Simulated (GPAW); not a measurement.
**ZnS (Wurtzite-2H): what the settings do to the optical spectrum**

Settings are changed, step by step, from a base run on ZnS (Wurtzite-2H). The cell comes from an older database entry, whose edges can differ from later determinations, mostly by under a per cent.

Program: GPAW 26.7.0. Level of theory: DFT, PBE, plane-wave PAW (GPAW data sets), scalar-relativistic, RPA, optical limit. Results are calculated unless marked as measured.

The database entry behind the starting cell differs from later determinations by our own check (about 0.4 % short), so it need not match the best structure at ambient conditions.

## 1. The starting structure

It takes space group P6_3mc (No. 186, hexagonal). The conventional cell has a = 3.811 Å, b = 3.811 Å, c = 6.234 Å, α = 90.00°, β = 90.00°, γ = 120.00°. Nearest to Zn lie 4 S at 2.31 to 2.40 Å. Nearest to S lie 4 Zn at 2.31 to 2.40 Å. Farther neighbours and most contacts between anions are not listed.

As a file:

```cif
data_structure
_symmetry_space_group_name_H-M 'P6_3mc'
_symmetry_Int_Tables_number 186
_cell_length_a 3.8110
_cell_length_b 3.8110
_cell_length_c 6.2340
_cell_angle_alpha 90.000
_cell_angle_beta 90.000
_cell_angle_gamma 120.000
_cell_volume 78.41
loop_
_atom_site_label
_atom_site_type_symbol
_atom_site_symmetry_multiplicity
_atom_site_Wyckoff_symbol
_atom_site_fract_x
_atom_site_fract_y
_atom_site_fract_z
_atom_site_occupancy
Zn1 Zn 2 b 0.66667 0.33333 0.50000 1
S1 S 2 b 0.66667 0.33333 0.88500 1
```

## 2. Bands for the response

At the fixed density, many empty bands are solved on the mesh of the response, since the spectrum sums over them.

This step: DFT, PBE, plane-wave PAW (GPAW data sets), scalar-relativistic, bands at fixed density (GPAW 26.7.0).

nscf.py

```python
from ase.dft.bandgap import bandgap
from gpaw import GPAW, FermiDirac

calc = GPAW('gs.gpw').fixed_density(kpts={'size': (12, 12, 6), 'gamma': True}, nbands=67, convergence={'bands': 61},
                                    occupations=FermiDirac(0.001), txt='nscf.txt')
print('gap (eV)', bandgap(calc, output=None)[0])
print('direct gap (eV)', bandgap(calc, direct=True, output=None)[0])
print('top band over the Fermi level (eV)', min(calc.get_eigenvalues(kpt=k)[60] for k in range(len(calc.get_ibz_k_points()))) - calc.get_fermi_level())
calc.write('full.gpw', mode='all')
```

Command:

```console
$ OMP_NUM_THREADS=1 python nscf.py
```

Numbers of over 12 decimals in the logs are rounded to 6 here.

Log:

```text
Diagonalizing LCAO Hamiltonian
Converting LCAO to pw mode
convergence criteria:
- Maximum integral of absolute [eigenst]ate change: 4e-08 eV^2 / valence electron
maximum number of iterations: 150

SCF iterations
|iter     |      energy | eigst |  dens |
|iter:   1||             | +4.00 |       |
|iter:   2||             | +2.76 |       |
|iter:   3||             | +1.97 |       |
[...]
|iter:  18||             | -7.05 |       |
|iter:  19||             | -7.30 |       |
|iter:  20||             | -7.55c|       |
SCF steps: 20
  __  _  _
 | _ |_)|_||  |
 |__||  | ||/\| - 26.7.0

Versions:
  Python: 3.12.14
  ASE:    3.29.0
  Numpy:  2.5.5
  Scipy:  1.18.1
  Libxc:  7.0.0

Input parameters:
  mode=PW(ecut=550.0),
  convergence={'bands': 61},
  gpts=array([21, 21, 35]),
  kpts=MonkhorstPack(size=(12, 12, 6), gamma=True),
  maxiter=150,
  nbands=67,
  occupations=Occupations(name='fermi-dirac', width=0.001, fixmagmom=False),
  parallel={},
  xc=XC(name='PBE')

--- standard output ---
gap (eV) 2.243011
direct gap (eV) 2.243011
top band over the Fermi level (eV) 30.939123
```

The job ended after 8.9 min (1 thread of Arm Neoverse V1, shared host; peak memory 0.46 GiB).

Numbers from this step:

| Property | Result |
| --- | --- |
| gap on the k-mesh | 2.243 eV |
| direct gap on the mesh | 2.243 eV |

## 3. Dielectric function, RPA

Local fields let the induced charge screen the field inside the cell, which as a rule lowers ε, most along directions where the density is uneven.

This step: DFT, PBE, plane-wave PAW (GPAW data sets), scalar-relativistic, RPA, optical limit (GPAW 26.7.0).

df.py

```python
from gpaw.response.df import DielectricFunction

df = DielectricFunction('full.gpw', frequencies={'type': 'nonlinear', 'domega0': 0.03, 'omega2': 8},
                        ecut=70,
                        eta=0.12,
                        nbands=61,
                        txt='df.txt')
for direction in ['x', 'z']:
    df.get_dielectric_function(xc='RPA', direction=direction, filename=f'df_{direction}.csv')
```

Command:

```console
$ OMP_NUM_THREADS=1 python df.py
```

Log:

```text
Using integrator: PointIntegrator
NonLinearFrequencyDescriptor(from 0.000 to 48.339 eV, 461 points)
Nonperiodic BCs:  [False False False]
Using integrator: PointIntegrator
NonLinearFrequencyDescriptor(from 0.000 to 48.339 eV, 461 points)
Nonperiodic BCs:  [False False False]

Calculating chi0 body with:
    Ground state adapter containing:
    Number of spins: 1
    Number of kpoints: 864
    Number of irreducible kpoints: 100
    Number of completely occupied states: 18
    Number of partially occupied states: 18

    Linear response parametrization:
    q_c: [0.0, 0.0, 0.0]
[...]
Calculating chi0 optical extensions with:
    Ground state adapter containing:
    Number of spins: 1
    Number of kpoints: 864
    Number of irreducible kpoints: 100
    Number of completely occupied states: 18
    Number of partially occupied states: 18

    Linear response parametrization:
    Number of frequency points: 461
    Planewave cutoff: 70.0
    Number of bands: 61
    Number of planewaves: 99
    Broadening (eta): 0.12
Integrating chi0 head and wings.

Symmetries of q_c:
    Direct symmetries (Uq -> q): 6
    Indirect symmetries (TUq -> q): 6
In total 12 allowed symmetries.

100 groups of equivalent kpoints. 88.425926% reduction.

Integral kind: spectral function wings
```

Wall time 66 s (1 thread); peak memory 0.47 GiB.

Numbers from this step:

| Property | Result |
| --- | --- |
| electronic dielectric constant ε∞, mean over x, y and z (by symmetry where fewer were run) | 5.514 |
| main peak of Im epsilon, first axis | 5.279 eV |

The Im ε has structure finer than the step of the table below, so its rows give means over 0.5 eV, whole bins alone (the curve runs from 0 to 14.0 eV). Peaks (eV: height): E ∥ x 5.27: 9.75, 5.82: 9.52; E ∥ z 5.27: 11.4, 6.93: 7.53.

Values under the direct gap are tails of Lorentzian lines. Im ε against photon energy; means over each step:

```tsv
photon energy (eV)	E ∥ x	E ∥ z
0.5	0.0181	0.0194
1.0	0.0400	0.0431
1.5	0.0749	0.0825
2.0	0.230	0.274
2.5	0.586	0.864
3.0	1.18	0.991
3.5	1.54	1.81
4.0	2.75	2.38
4.5	4.80	5.02
5.0	6.72	8.74
5.5	8.35	9.41
6.0	7.95	7.03
6.5	7.10	5.74
7.0	6.92	7.05
7.5	5.97	5.75
8.0	4.96	4.54
8.5	4.68	4.49
9.0	3.77	3.65
9.5	3.00	2.87
10.0	3.10	2.81
10.5	2.80	2.79
11.0	2.33	2.20
11.5	2.02	1.87
12.0	1.63	1.54
12.5	1.40	1.44
13.0	1.25	1.11
13.5	1.08	1.04
```

## 4. Scissors of 0.25 eV

The gap is opened by hand; the transitions move up and the static response falls.

Changes to df.py since step 3:

```diff
@@ -6,2 +6,3 @@
                         nbands=61,
+                        eshift=0.25,
                         txt='df.txt')
```

Command:

```console
$ OMP_NUM_THREADS=1 python df.py
```

Log:

```text
Using integrator: PointIntegrator
NonLinearFrequencyDescriptor(from 0.000 to 48.339 eV, 461 points)
Nonperiodic BCs:  [False False False]
Using integrator: PointIntegrator
NonLinearFrequencyDescriptor(from 0.000 to 48.339 eV, 461 points)
Nonperiodic BCs:  [False False False]

Calculating chi0 body with:
    Ground state adapter containing:
    Number of spins: 1
    Number of kpoints: 864
    Number of irreducible kpoints: 100
    Number of completely occupied states: 18
    Number of partially occupied states: 18

    Linear response parametrization:
    q_c: [0.0, 0.0, 0.0]
[...]
Calculating chi0 optical extensions with:
    Ground state adapter containing:
    Number of spins: 1
    Number of kpoints: 864
    Number of irreducible kpoints: 100
    Number of completely occupied states: 18
    Number of partially occupied states: 18

    Linear response parametrization:
    Number of frequency points: 461
    Planewave cutoff: 70.0
    Number of bands: 61
    Number of planewaves: 99
    Broadening (eta): 0.12
Integrating chi0 head and wings.

Symmetries of q_c:
    Direct symmetries (Uq -> q): 6
    Indirect symmetries (TUq -> q): 6
In total 12 allowed symmetries.

100 groups of equivalent kpoints. 88.425926% reduction.

Integral kind: spectral function wings
```

It took 65 s on 1 thread; peak memory 0.47 GiB.

Numbers from this step:

```
electronic dielectric constant ε∞, mean over x, y and z (by symmetry where fewer were run) : 5.339
main peak of Im epsilon, first axis                                                        : 5.528 eV
```

The Im ε, E ∥ x has structure finer than the step of the table below, so its rows give means over 0.5 eV, whole bins alone (the curve runs from 0 to 14.0 eV). Peaks (eV: height): base run 5.27: 9.75, 5.82: 9.52; scissors of 0.25 eV 5.51: 9.75, 6.07: 9.51.

The runs together, line E ∥ x. Table of Im ε, E ∥ x by photon energy; means over each step:

```tsv
photon energy (eV)	base run	scissors of 0.25 eV
0.5	0.0181	0.0154
1.0	0.0400	0.0333
1.5	0.0749	0.0586
2.0	0.230	0.114
2.5	0.586	0.382
3.0	1.18	0.876
3.5	1.54	1.39
4.0	2.75	2.21
4.5	4.80	3.64
5.0	6.72	5.29
5.5	8.35	8.37
6.0	7.95	8.45
6.5	7.10	7.13
7.0	6.92	7.02
7.5	5.97	6.54
8.0	4.96	5.31
8.5	4.68	4.87
9.0	3.77	4.37
9.5	3.00	3.24
10.0	3.10	3.07
10.5	2.80	2.94
11.0	2.33	2.58
11.5	2.02	2.20
12.0	1.63	1.81
12.5	1.40	1.53
13.0	1.25	1.28
13.5	1.08	1.21
```

ε∞ goes from 5.51 to 5.34 and the main peak goes from 5.28 to 5.53 eV, at about the same cost with the bands' step included (this step alone took 65 s, against 66 s).

## 5. Scissors of 0.5 eV

A scissors shift moves all empty bands up rigidly, as a cheap stand-in for the quasiparticle correction.

Changes to df.py since step 4:

```diff
@@ -6,3 +6,3 @@
                         nbands=61,
-                        eshift=0.25,
+                        eshift=0.5,
                         txt='df.txt')
```

Command:

```console
$ OMP_NUM_THREADS=1 python df.py
```

Log:

```text
Using integrator: PointIntegrator
NonLinearFrequencyDescriptor(from 0.000 to 48.339 eV, 461 points)
Nonperiodic BCs:  [False False False]
Using integrator: PointIntegrator
NonLinearFrequencyDescriptor(from 0.000 to 48.339 eV, 461 points)
Nonperiodic BCs:  [False False False]

Calculating chi0 body with:
    Ground state adapter containing:
    Number of spins: 1
    Number of kpoints: 864
    Number of irreducible kpoints: 100
    Number of completely occupied states: 18
    Number of partially occupied states: 18

    Linear response parametrization:
    q_c: [0.0, 0.0, 0.0]
[...]
Calculating chi0 optical extensions with:
    Ground state adapter containing:
    Number of spins: 1
    Number of kpoints: 864
    Number of irreducible kpoints: 100
    Number of completely occupied states: 18
    Number of partially occupied states: 18

    Linear response parametrization:
    Number of frequency points: 461
    Planewave cutoff: 70.0
    Number of bands: 61
    Number of planewaves: 99
    Broadening (eta): 0.12
Integrating chi0 head and wings.

Symmetries of q_c:
    Direct symmetries (Uq -> q): 6
    Indirect symmetries (TUq -> q): 6
In total 12 allowed symmetries.

100 groups of equivalent kpoints. 88.425926% reduction.

Integral kind: spectral function wings
```

It took 65 s on 1 thread; peak memory 0.47 GiB.

This step gave:

```
electronic dielectric constant ε∞, mean over x, y and z (by symmetry where fewer were run) : 5.179
main peak of Im epsilon, first axis                                                        : 5.778 eV
```

The Im ε, E ∥ x has structure finer than the step of the table below, so its rows give means over 0.5 eV, whole bins alone (the curve runs from 0 to 14.0 eV). Peaks (eV: height): base run 5.27: 9.75, 5.82: 9.52; scissors of 0.5 eV 5.77: 9.75, 6.33: 9.49.

The runs together, line E ∥ x. Im ε, E ∥ x against photon energy; means over each step:

```tsv
photon energy (eV)	base run	scissors of 0.5 eV
0.5	0.0181	0.0132
1.0	0.0400	0.0282
1.5	0.0749	0.0480
2.0	0.230	0.0813
2.5	0.586	0.235
3.0	1.18	0.591
3.5	1.54	1.18
4.0	2.75	1.55
4.5	4.80	2.76
5.0	6.72	4.81
5.5	8.35	6.73
6.0	7.95	8.37
6.5	7.10	7.97
7.0	6.92	7.11
7.5	5.97	6.93
8.0	4.96	5.98
8.5	4.68	4.97
9.0	3.77	4.70
9.5	3.00	3.79
10.0	3.10	3.02
10.5	2.80	3.11
11.0	2.33	2.82
11.5	2.02	2.34
12.0	1.63	2.04
12.5	1.40	1.64
13.0	1.25	1.41
13.5	1.08	1.25
```

ε∞ goes from 5.51 to 5.18 and the main peak goes from 5.28 to 5.78 eV, at about the same cost with the bands' step included (this step alone took 65 s, against 66 s).

## 6. Scissors of 0.75 eV

Changes to df.py since step 5:

```diff
@@ -6,3 +6,3 @@
                         nbands=61,
-                        eshift=0.5,
+                        eshift=0.75,
                         txt='df.txt')
```

Command:

```console
$ OMP_NUM_THREADS=1 python df.py
```

Log:

```text
Using integrator: PointIntegrator
NonLinearFrequencyDescriptor(from 0.000 to 48.339 eV, 461 points)
Nonperiodic BCs:  [False False False]
Using integrator: PointIntegrator
NonLinearFrequencyDescriptor(from 0.000 to 48.339 eV, 461 points)
Nonperiodic BCs:  [False False False]

Calculating chi0 body with:
    Ground state adapter containing:
    Number of spins: 1
    Number of kpoints: 864
    Number of irreducible kpoints: 100
    Number of completely occupied states: 18
    Number of partially occupied states: 18

    Linear response parametrization:
    q_c: [0.0, 0.0, 0.0]
[...]
Calculating chi0 optical extensions with:
    Ground state adapter containing:
    Number of spins: 1
    Number of kpoints: 864
    Number of irreducible kpoints: 100
    Number of completely occupied states: 18
    Number of partially occupied states: 18

    Linear response parametrization:
    Number of frequency points: 461
    Planewave cutoff: 70.0
    Number of bands: 61
    Number of planewaves: 99
    Broadening (eta): 0.12
Integrating chi0 head and wings.

Symmetries of q_c:
    Direct symmetries (Uq -> q): 6
    Indirect symmetries (TUq -> q): 6
In total 12 allowed symmetries.

100 groups of equivalent kpoints. 88.425926% reduction.

Integral kind: spectral function wings
```

The job ended after 65 s (1 thread; peak memory 0.47 GiB).

This step gave:

- electronic dielectric constant ε∞, mean over x, y and z (by symmetry where fewer were run): 5.033
- main peak of Im epsilon, first axis: 6.030 eV

The Im ε, E ∥ x has structure finer than the step of the table below, so its rows give means over 0.5 eV, whole bins alone (the curve runs from 0 to 14.0 eV). Peaks (eV: height): base run 5.27: 9.75, 5.82: 9.52; scissors of 0.75 eV 6.02: 9.78, 6.55: 9.53.

The runs together, line E ∥ x. Im ε, E ∥ x against photon energy; means over each step:

```tsv
photon energy (eV)	base run	scissors of 0.75 eV
0.5	0.0181	0.0115
1.0	0.0400	0.0242
1.5	0.0749	0.0403
2.0	0.230	0.0643
2.5	0.586	0.119
3.0	1.18	0.386
3.5	1.54	0.880
4.0	2.75	1.39
4.5	4.80	2.21
5.0	6.72	3.64
5.5	8.35	5.31
6.0	7.95	8.38
6.5	7.10	8.47
7.0	6.92	7.14
7.5	5.97	7.03
8.0	4.96	6.55
8.5	4.68	5.32
9.0	3.77	4.88
9.5	3.00	4.39
10.0	3.10	3.25
10.5	2.80	3.09
11.0	2.33	2.96
11.5	2.02	2.59
12.0	1.63	2.22
12.5	1.40	1.82
13.0	1.25	1.54
13.5	1.08	1.29
```

ε∞ goes from 5.51 to 5.03 and the main peak goes from 5.28 to 6.03 eV, at about the same cost with the bands' step included (this step alone took 65 s, against 66 s).

(Continued in part 2 of 2.)

[Machine, clock and banner lines and Python warnings are left out of the logs.]

[Logs are printed without paths, hosts, clocks, repeated set-up lines and the standing remarks that a program may print on its own settings, such as how far it seeks lower states.]

[Hosts, paths, dates, database ids (printed as entryN), source tags and the programs' standing remarks are cut or masked in the printed files.]
